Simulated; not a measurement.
**EuO: which magnetic order is lowest**

Wanted: the moments of EuO and the energy of each order that was tried.

Method: PBE with U = 6 eV on Eu f; plane-wave spin-polarised DFT, collinear, PAW, self-consistent single point; PAW set soft_1.

### 1. Set-up

It takes space group Fm-3m (No. 225, cubic). The conventional cell has a = 5.144 Å, b = 5.144 Å, c = 5.144 Å, α = 90.00°, β = 90.00°, γ = 90.00°. Nearest to Eu lie 6 O at 2.57 Å. Nearest to O lie 6 Eu at 2.57 Å. Farther neighbours and most contacts between anions are not listed.

Structure file:

```cif
data_structure
_symmetry_space_group_name_H-M 'P 1'
_symmetry_Int_Tables_number 1
_cell_length_a 3.6373
_cell_length_b 3.6373
_cell_length_c 3.6373
_cell_angle_alpha 60.000
_cell_angle_beta 60.000
_cell_angle_gamma 60.000
_cell_volume 34.03
loop_
_atom_site_label
_atom_site_type_symbol
_atom_site_fract_x
_atom_site_fract_y
_atom_site_fract_z
_atom_site_occupancy
Eu1 Eu 0.00000 0.00000 0.00000 1
O2 O 0.50000 0.50000 0.50000 1
```

### 2. Run 1 (ferro +)

A self-consistent run from these starting moments shows which magnetic state they lead to.

All moments start parallel, the simplest order.

input.yaml

```yaml
crystal:
  lattice:
    - [0.0, 2.57195, 2.57195]
    - [2.57195, 0.0, 2.57195]
    - [2.57195, 2.57195, 0.0]
  atoms:
    - { symbol: Eu, position: [0.0, 0.0, 0.0], spin: 7.0 }
    - { symbol: O, position: [0.5, 0.5, 0.5] }
magnetization:
  spin_polarized: true
kpoints:
  mp_grid: { grid: [8, 8, 8] }
hamiltonian:
  xc: pbe
  hubbard:
    sites: [{ species: Eu, l: f, u_eff: 6.0 }]
    projectors: ortho-atomic
  pseudopotentials: { kind: paw, paw: { folder: soft_1 } }
scf:
  occupations: { method: fermi_dirac, width: 0.05 }
  lower_state_search: "off"
checkpoint:
  write: ground.run
  compress: false
  write_wavefunctions: false
  write_every: 100000
```

Run with:

```
$ dft run input.yaml --threads 4 --pin off --max-ram 8192MiB --backend cpu --events-out ev --progress --plain --runs-dir out
```

Numbers of over 12 decimals in the logs are rounded to 6 here.

The log of the run:

```text
Engine: dft, x86_64-unknown-linux-gnu
Pseudopotentials: kind: paw
Pseudopotential: Eu, paw, valence charge 17, recommended cutoff 420 eV (normal), soft_1/Eu.paw
Pseudopotential: O, paw, valence charge 6, recommended cutoff 420 eV (normal), soft_1/O.paw
Functional definition: PBE
  parameter kappa = 0.804
  parameter beta = 0.066725
  exchange = pbe_x(kappa = kappa, mu = beta*pi^2/3)
  correlation = pbe_c(beta = beta)
Crystal: 2 atoms, lattice volume = 34.027 Å³
Basis set: ecut = 420 eV, 645 PW (Γ)
Bands: 19, of which v1, the nominal top of the filled ones, is band 12 counted from 1 (11 counted from 0)
Symmetry: 48 space group operations
Space group: Fm-3m (ITA 225), of the structure as read, at distance tolerance 3.2e-5 Å
Magnetic group: BNS 225.116 (UNI 1618), of the structure as read, at distance tolerance 3.2e-5 Å
k-points: 29 of 512
Non-local potential: Eu, projectors of the file, l = 0: 3, l = 1: 2, l = 2: 2, l = 3: 3
Non-local potential: O, projectors of the file, l = 0: 2, l = 1: 2, l = 2: 1
PAW form: soft (Blöchl's): semilocal exchange-correlation on the pseudo side does not see the compensation charge
PAW one-centre angular grid: Eu, 590 points (default); XC on 64 Gauss nodes
PAW one-centre angular grid: O, 110 points (default); XC on 64 Gauss nodes
Initial density: superposition of atomic densities (chi_scale 0.1, normalization cell)
Starting moments: Σ|m| = 7 μB on 1 of 2 sites
Initial wavefunctions: pseudopotential atomic-orbital guess
Functional: x = pbe(κ = 0.804, μ = 0.219515), c = pbe(β = 0.066725)
SCF iter   1: F=—  HF=-9336.019441 eV  |F-HF|=—  |Δ(HF+E_count)|=         —  Δρ=3.14e-1 (↑3.14e-1 ↓2.44e-1)  dr2=7.18e0  dr2_m=2.30e1  M=7.000 μB ∫|m|=7.203 μB  β_m=1.00  ethr=3.10e-3  ⟨swp⟩=5.7  Hψ=4688  notcnv=0
preconditioner: auto → none  [insulator: Δε(μ)=1.635 eV  Ē_g=14.901 eV  σ=0.050 eV  W_gap=1.00  n_scr=14 (ndim 8)  ℏωp=29.2 eV  f_vac=0.000  D(μ)=0.00/eV (n_scr^D=0)  ε∞_Penn≈4.8]
SCF iter   2: F=—  HF=-9329.182104 eV  |F-HF|=—  |Δ(HF+E_count)|=    6.84e0  Δρ=4.62e-2 (↑4.62e-2 ↓2.74e-2)  dr2=4.13e-1  dr2_m=2.75e-1  M=7.000 μB ∫|m|=7.216 μB  β_m=1.00  ethr=3.10e-3  ⟨swp⟩=3.5  Hψ=3319  notcnv=0  defer=63
SCF iter   3: F=—  HF=-9331.402108 eV  |F-HF|=—  |Δ(HF+E_count)|=    2.22e0  Δρ=1.64e-2 (↑1.64e-2 ↓1.07e-2)  dr2=1.49e-1  dr2_m=1.07e-2  M=7.000 μB ∫|m|=7.200 μB  β_m=1.00  ethr=1.80e-3  ⟨swp⟩=3.7  Hψ=2849  notcnv=0  defer=66
SCF iter   4: F=—  HF=-9334.302256 eV  |F-HF|=—  |Δ(HF+E_count)|=    2.90e0  Δρ=6.85e-3 (↑6.06e-3 ↓6.85e-3)  dr2=1.37e-2  dr2_m=6.49e-3  M=7.000 μB ∫|m|=7.201 μB  β_m=0.30  ethr=6.47e-4  ⟨swp⟩=3.2  Hψ=2568  notcnv=0  defer=70
Mixer restart at iter 4: flushing history
spin-set hold released at iteration 4 (site moments contracting): the magnetisation degrees of freedom join the quasi-Newton model from the next iteration; the mixer history was flushed
SCF iter   5: F=—  HF=-9335.668426 eV  |F-HF|=—  |Δ(HF+E_count)|=    1.37e0  Δρ=7.34e-3 (↑3.53e-3 ↓7.34e-3)  dr2=1.37e-2  dr2_m=5.88e-3  M=7.000 μB ∫|m|=7.195 μB  β_m=0.65  ethr=5.94e-5  ⟨swp⟩=2.8  Hψ=2451  notcnv=0  defer=74
SCF iter   6: F=—  HF=-9337.014060 eV  |F-HF|=—  |Δ(HF+E_count)|=    1.35e0  Δρ=2.06e-2 (↑2.06e-2 ↓6.18e-3)  dr2=1.44e-1  dr2_m=3.02e-2  M=7.000 μB ∫|m|=7.195 μB  β_m=0.47  ethr=5.94e-5  ⟨swp⟩=4.8  Hψ=3612  notcnv=0  defer=97
SCF iter   7: F=—  HF=-9336.961748 eV  |F-HF|=—  |Δ(HF+E_count)|=   5.23e-2  Δρ=3.68e-3 (↑3.68e-3 ↓2.43e-3)  dr2=9.55e-4  dr2_m=2.76e-3  M=7.000 μB ∫|m|=7.193 μB  β_m=0.68  ethr=5.94e-5  ⟨swp⟩=4.0  Hψ=2786  notcnv=0  defer=92
SCF iter   8: F=—  HF=-9336.964790 eV  |F-HF|=—  |Δ(HF+E_count)|=   3.04e-3  Δρ=1.45e-3 (↑1.45e-3 ↓8.00e-4)  dr2=1.98e-4  dr2_m=3.81e-4  M=7.000 μB ∫|m|=7.194 μB  β_m=0.84  ethr=4.15e-6  ⟨swp⟩=2.8  Hψ=1966  notcnv=0  defer=87
SCF iter   9: F=—  HF=-9336.965330 eV  |F-HF|=—  |Δ(HF+E_count)|=   5.40e-4  Δρ=1.37e-3 (↑1.37e-3 ↓1.13e-3)  dr2=1.98e-3  dr2_m=1.17e-5  M=7.000 μB ∫|m|=7.197 μB  β_m=0.54  ethr=8.61e-7  ⟨swp⟩=2.7  Hψ=2169  notcnv=0  defer=87  recentre
SCF iter  10: F=—  HF=-9336.964891 eV  |F-HF|=—  |Δ(HF+E_count)|=   4.39e-4  Δρ=7.23e-5 (↑6.02e-5 ↓7.23e-5)  dr2=4.66e-7  dr2_m=7.74e-7  M=7.000 μB ∫|m|=7.195 μB  β_m=0.77  ethr=8.61e-7  ⟨swp⟩=2.6  Hψ=2059  notcnv=0  defer=87
SCF iter  11: F=—  HF=-9336.964892 eV  |F-HF|=—  |Δ(HF+E_count)|=   7.90e-7  Δρ=1.73e-5 (↑1.73e-5 ↓1.39e-5)  dr2=5.23e-8  dr2_m=5.43e-8  M=7.000 μB ∫|m|=7.195 μB  β_m=0.83  ethr=4.35e-10  ⟨swp⟩=9.1  Hψ=5639  notcnv=0
SCF iter  12: F=-9336.964892 eV  HF=-9336.964892 eV  |F-HF|=4.25e-9  |Δ(HF+E_count)|=   2.93e-8  Δρ=5.64e-6 (↑5.64e-6 ↓5.16e-6)  dr2=1.18e-9  dr2_m=8.67e-9  M=7.000 μB ∫|m|=7.195 μB  ethr=2.27e-10  ⟨swp⟩=1.5  Hψ=3163  notcnv=0
SCF 1 converged in 12 iterations: F = -9336.964892 eV  dr2 = 1.18e-9
  greatest PAW one-centre occupation: 1.001 electrons in one spin orbital (limit 2), on the Eu atom at site 0 (counted from 0), in its partial waves of l = 0
SCF converged after 12 iterations
Magnetization: 7.0000 μB (15.0000 up, 8.0000 down)
Absolute magnetization: 7.1954 μB (∫|ρ↑−ρ↓|, with the PAW one-centre terms)
Spin contamination: 0.0143 ħ² per cell (⟨S²⟩ above its minimum at these occupations)
Per-site moments (μB) at R_I (Å): [(6.759441, 1.060929), (-0.084958, 1.060929)]
Free energy (F): -9336.964892 eV
Harris-Foulkes:  -9336.964892 eV  (|F-HF|=4.25e-9)
Internal energy: -9336.964430 eV  (E = F + TS)
E sigma→0 (E₀):  -9336.964661 eV
Entropy (-TS):   -0.000462 eV (-0.231 meV/atom)
Fermi energy:    12.716802 eV
--- Per-component energies (eV) ---
  E_band       = 50.520610
  E_kinetic    = 462.785655
  E_local      = -2104.900960  (includes V_loc(G=0)·N_el)
  E_nonlocal   = 732.660555
  E_hartree    = 819.707264
  E_xc         = -219.675225
  E_vxc        = -264.460390  (∫ρ·V_xc dr)
  E_hubbard    = 0.257626  (on-site DFT+U / exact-exchange correction)
  E_vhub       = -20.349109  (the Hubbard potential's part of the band-sum identity)
  E_paw        = -6631.005187  (= ΣΔE_a)
  E_vpaw       = -394.631921  (= ΣTr[D̂ρ^β])
  E_aug_tail   = 0.000758  (compensation charges beyond the density's cutoff)
  E_ewald      = -2396.794917
  E_smearing   = -0.000462  (= −TS)
  E_closure    = 0.000000  (closes the sum)
  Σ components = -9336.964892   (vs F -9336.964892, Δ=0.00e0)
Occupation matrices written to <dir>
```

It took 2.8 s on 4 threads of AMD EPYC 9R14 (Zen 4), shared host; peak memory 0.35 GiB; 3.2 s of CPU time.

The column dr2 measures how far the density is from self-consistency, as an energy; F and HF (Harris–Foulkes) agree once it is small.

Site moment by atom:

| atom | site moment (μB) |
| --- | --- |
| Eu1 | 6.76 |
| O2 | -0.08 |

The run ends ferromagnetic, with moments up to 6.76 μB.

### 3. Run 2 (antiferro q=(0,1/2,1/2) +−)

Wavevectors q are in fractions of the reciprocal vectors of the first cell as typed.

Opposed moments come next; the k mesh has the same density, so that energies compare.

The cell is doubled to 4 atoms to hold this order.

input.yaml, the sections that differ from step 2:

```yaml
crystal:
  lattice:
    - [0.0, 2.57195, 2.57195]
    - [5.1439, 0.0, 5.1439]
    - [5.1439, 2.57195, 2.57195]
  atoms:
    - { symbol: Eu, position: [0.0, 0.0, 0.0], spin: 7.0 }
    - { symbol: Eu, position: [0.0, 0.5, 0.0], spin: -7.0 }
    - { symbol: O, position: [0.5, 0.0, 0.5] }
    - { symbol: O, position: [0.5, 0.5, 0.5] }
kpoints:
  mp_grid: { grid: [8, 4, 8] }
# magnetization, hamiltonian, scf, checkpoint: as in step 2
```

The log of the run:

```text
[...]
Crystal: 4 atoms, lattice volume = 68.053 Å³
Basis set: ecut = 420 eV, 1297 PW (Γ)
Bands: 36, of which v1, the nominal top of the filled ones, is band 23 counted from 1 (22 counted from 0)
Symmetry: 16 space group operations
[...]
k-points: 39 of 256
[...]
Starting moments: Σ|m| = 14 μB on 2 of 4 sites
Starting magnetic order: antiferromagnet; a translation exchanges its spin sublattices: spin-degenerate at every k-point
[...]
SCF iter   1: F=—  HF=-18672.369052 eV  |F-HF|=—  |Δ(HF+E_count)|=         —  Δρ=2.82e-1 (↑2.82e-1 ↓2.82e-1)  dr2=1.45e1  dr2_m=4.64e1  M=0.000 μB ∫|m|=14.130 μB  β_m=1.00  ethr=3.10e-3  ⟨swp⟩=6.0  Hψ=5401  notcnv=0  defer=25
[...]
spin=Collinear: Resta preconditioning applied to the charge; magnetization (m = ρ↑ − ρ↓) channel mixes plain (no charge-response kernel on spin).
SCF iter   2: F=—  HF=-18658.708435 eV  |F-HF|=—  |Δ(HF+E_count)|=    1.37e1  Δρ=4.49e-2 (↑4.49e-2 ↓4.49e-2)  dr2=2.85e0  dr2_m=7.10e-1  M=0.000 μB ∫|m|=14.076 μB  β_m=1.00  ethr=3.10e-3  ⟨swp⟩=3.1  Hψ=3892  notcnv=0  defer=299
[...]
SCF iter  15: F=-18673.884956 eV  HF=-18673.884956 eV  |F-HF|=2.00e-9  |Δ(HF+E_count)|=   6.45e-8  Δρ=3.54e-6 (↑3.54e-6 ↓3.54e-6)  dr2=8.09e-9  dr2_m=4.68e-9  M=0.000 μB ∫|m|=14.036 μB  ethr=2.17e-10  ⟨swp⟩=13.3  Hψ=7678  notcnv=0
SCF 1 converged in 15 iterations: F = -18673.884956 eV  dr2 = 8.09e-9
[...]
SCF converged after 15 iterations
Magnetization: 0.0000 μB (23.0000 up, 23.0000 down)
Absolute magnetization: 14.0376 μB (∫|ρ↑−ρ↓|, with the PAW one-centre terms)
[...]
Per-site moments (μB) at R_I (Å): [(6.745642, 1.060929), (-6.745642, 1.060929), (0.029686, 1.060929), (-0.029686, 1.060929)]
Free energy (F): -18673.884956 eV
[...]
Internal energy: -18673.884927 eV  (E = F + TS)
E sigma→0 (E₀):  -18673.884942 eV
Entropy (-TS):   -0.000028 eV (-0.007 meV/atom)
Fermi energy:    12.856369 eV
[...]
Occupation matrices written to <dir>
```

It took 1.7 s on 4 threads; peak memory 0.55 GiB; 5.8 s of CPU time.

Site moment by atom:

| atom | site moment (μB) |
| --- | --- |
| Eu1 | 6.75 |
| Eu2 | -6.75 |
| O3 | 0.03 |
| O4 | -0.03 |

The run ends antiferromagnetic, with moments up to 6.75 μB, 11.2 meV an atom above the first run in free energy.

### 4. Run 3 (antiferro q=(0,0,1/2) +−)

The density is converged from the given moments; the state reached depends on that start.

The cell is doubled to 4 atoms to hold this order.

This run holds the same structure in another cell (b 7.275 → 3.637 Å, c 6.300 → 7.275 Å, α 30.0 → 60.0°, β 54.7 → 60.0°).

input.yaml, the sections that differ from step 3:

```yaml
crystal:
  lattice:
    - [0.0, 2.57195, 2.57195]
    - [2.57195, 0.0, 2.57195]
    - [5.1439, 5.1439, 0.0]
  atoms:
    - { symbol: Eu, position: [0.0, 0.0, 0.0], spin: 7.0 }
    - { symbol: Eu, position: [0.0, 0.0, 0.5], spin: -7.0 }
    - { symbol: O, position: [0.5, 0.5, 0.25] }
    - { symbol: O, position: [0.5, 0.5, 0.75] }
kpoints:
  mp_grid: { grid: [8, 8, 4] }
# magnetization, hamiltonian, scf, checkpoint: as in step 3
```

The log of the run:

```text
[...]
Crystal: 4 atoms, lattice volume = 68.053 Å³
Basis set: ecut = 420 eV, 1297 PW (Γ)
Bands: 36, of which v1, the nominal top of the filled ones, is band 23 counted from 1 (22 counted from 0)
Symmetry: 12 space group operations
[...]
k-points: 35 of 256
[...]
Starting moments: Σ|m| = 14 μB on 2 of 4 sites
[...]
Per-site moments (μB) at R_I (Å): [(6.750511, 1.060929), (-6.750511, 1.060929), (4.523850651063071e-16, 1.060929), (-5.431865472153454e-16, 1.060929)]
Free energy (F): -18673.886832 eV
[...]
Internal energy: -18673.886823 eV  (E = F + TS)
E sigma→0 (E₀):  -18673.886828 eV
Entropy (-TS):   -0.000009 eV (-0.002 meV/atom)
Fermi energy:    12.794499 eV
[...]
Occupation matrices written to <dir>
[key lines of the parts left out:]
SCF converged after 13 iterations
Magnetization: 0.0000 μB (23.0000 up, 23.0000 down)
```

Wall time 1.3 s (4 threads); peak memory 0.52 GiB.

Site moment by atom:

| atom | site moment (μB) |
| --- | --- |
| Eu1 | 6.75 |
| Eu2 | -6.75 |
| O3 | 0.00 |
| O4 | 0.00 |

The run ends antiferromagnetic, with moments up to 6.75 μB, 10.7 meV an atom above the first run in free energy.

### 5. The states side by side

Lowest of the starts tried; no proof of the ground state. Ranking, by row:

| typed order | final state | order kept | energy over the lowest (meV an atom) | energy (meV a magnetic atom) | largest moment (μB) | net moment (μB a cell) | atoms |
| --- | --- | --- | --- | --- | --- | --- | --- |
| ferro + | ferromagnetic | yes | 0 | 0 | 6.759 | 7 | 2 |
| antiferro q=(0,0,1/2) +- | antiferromagnetic | yes | 10.74 | 21.48 | 6.751 | 0 | 4 |
| antiferro q=(0,1/2,1/2) +- | antiferromagnetic | yes | 11.21 | 22.41 | 6.746 | 0 | 4 |

### 6. Against a Heisenberg model

Couplings from a run on the lowest state (constrained moments), the nearest shells, then any above a tenth of the largest J:

| pair | distance (Å) | mean J (meV) | range within the shell (meV) |
| --- | --- | --- | --- |
| Eu–Eu | 3.64 | 1.45 | 0 |
| Eu–Eu | 5.14 | 0.405 | 0 |
| Eu–Eu | 6.30 | 0.0116 | 0 |
| Eu–Eu | 7.27 | 0.0127 | 0 |
| Eu–Eu | 8.13 | 0.0138 | 0 |
| Eu–Eu | 8.91 | -1.8e-4 | 0 |
| Eu–Eu | 9.62 | 9.5e-4 | 0 |
| Eu–Eu | 10.29 | 0.00493 | 0 |

With E = −Σ J e·e over ordered pairs, summed pair by pair out to 10.91 Å, the orders cost (meV a magnetic atom):

| typed order | self-consistent | from the couplings |
| --- | --- | --- |
| ferro + | 0.0 | 0.0 |
| antiferro q=(0,0,1/2) +- | 21.5 | 23.0 |
| antiferro q=(0,1/2,1/2) +- | 22.4 | 24.1 |

### 7. What came out

```yaml
lowest_state_found: ferromagnetic (typed ferro +)
largest_site_moment_in_that_state: 6.76 μB
net_moment_a_cell_in_that_state: 7 μB
next_state: antiferromagnetic, 21.5 meV a magnetic atom higher
```

In words: Of the runs that finished, the ferromagnetic state from the start «ferro +» lies lowest, with moments up to 6.76 μB, 21 meV a magnetic atom below the next, an antiferromagnetic state. The moments on Eu change by no more than 1 % between the orders, so they keep their size. The couplings rank the orders as the self-consistent runs do; the largest miss is 1.73 meV, on an order at 22.4 meV.

Caveats: Only 3 distinct end states were reached, which is no proof of the ground state: further patterns and wavevectors are not in the ranking. The cell is a database entry; whether it is the phase that this substance takes at low temperature was not checked, so the results belong to this structure alone. The program's own search for lower states was off in the run that this rests on. The 4f shell is half filled, so it carries no orbital moment to first order.

[Logs and program files are shortened in this print: banners, set-up blocks, solver, clock and traceback lines can be left out without a mark of their own.]

[Logs are printed without paths, hosts, clocks, repeated set-up lines and the standing remarks that a program may print on its own settings, such as how far it seeks lower states.]

[Hosts, paths, dates, database ids (printed as entryN), source tags and the programs' standing remarks are cut or masked in the printed files.]

[Where a cell is said to come from a database of computed structures, the database is the Materials Project.]
